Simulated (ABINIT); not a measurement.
Two runs on Li3OCl (Pm-3m).

Symmetry: Pm-3m, No. 221, cubic system. Conventional cell: a = 3.908 Å, b = 3.908 Å, c = 3.908 Å, α = 90.00°, β = 90.00°, γ = 90.00°. Li has 2 O at 1.95 Å and 8 Li at 2.76 Å and 4 Cl at 2.76 Å nearest. Cl has 12 Li at 2.76 Å nearest. Nearest to O lie 6 Li at 1.95 Å. Farther neighbours and most contacts between anions are not listed.

```xyz
5
Lattice="3.9083 0.0000 0.0000 0.0000 3.9083 0.0000 0.0000 0.0000 3.9083" Properties=species:S:1:pos:R:3 pbc="T T T"
Li    0.0000    1.9542    1.9542
Li    1.9542    0.0000    1.9542
Li    1.9542    1.9542    0.0000
Cl    0.0000    0.0000    0.0000
O     1.9542    1.9542    1.9542
```

The cell and positions are those that the Materials Project relaxed with its own functionals (PBE, PBE+U or r2SCAN), kept fixed.

The first (ABINIT, G0W0 on PBEsol, norm-conserving files, 4×4×4 mesh, 66 bands, screening to 106.1 eV, Godby-Needs plasmon pole) moved the gap on the mesh from 4.61 eV to 6.71 eV.

Q: What gap does the second give (ABINIT, evGW0 on PBEsol, norm-conserving files, 4×4×4 mesh, 66 bands, screening to 106.1 eV, Godby-Needs plasmon pole, carried to self-consistency)?

7.10 eV, that is +0.39 eV from the first. Updating the levels in G widens the gap a little.

The 4×4×4 mesh is coarse for this cell, which bears on the long-range parts of exchange and screening.

Measured cost of this study's runs, whether or not they are used above (ABINIT, PBEsol, Li3ClO, 5 atoms, cutoff 36 Ha), all on 8 MPI ranks of Arm Neoverse V1, shared host:

| run | k-mesh | bands | screening cutoff | frequencies | runs | wall time |
| --- | --- | --- | --- | --- | --- | --- |
| SCF | 6×6×6 | – | – | – | 1 | 10 s |
| states at fixed density | 4×4×4 | 72 | – | – | 1 | 16 s |
| screening | 4×4×4 | 66 | 3.9 Ha | plasmon pole | 1 | 12 s |
| G0W0 self-energy | 4×4×4 | 66 | 3.9 Ha | plasmon pole | 1 | 4.6 s |
| evGW0 self-energy, one cycle | 4×4×4 | 66 | 3.9 Ha | plasmon pole | 3 | 83 s each |

Each time is that of one step. Some steps read the files of earlier runs, which need not all be listed here.

[Paths, hosts, dates, memory and timing lines, banners, echoed tables and standing remarks are left out of the program output.]

[Logs are printed without paths, hosts, clocks, repeated set-up lines and the standing remarks that a program may print on its own settings, such as how far it seeks lower states.]

[Runs of the session that timed out or met a known fault of the program may be left out.]

[Hosts, paths, dates, database ids (printed as entryN), source tags and the programs' standing remarks are cut or masked in the printed files.]

[G0W0 gaps are taken among the corrected bands and points alone; a level outside them can change the order at an edge.]

[Where the unnamed code stands beside ABINIT at settings called matched, ABINIT's density can come from a denser mesh and the files from another edition; pairs whose starting gaps differed by over 0.03 eV were left out, so agreement reads better than it is.]
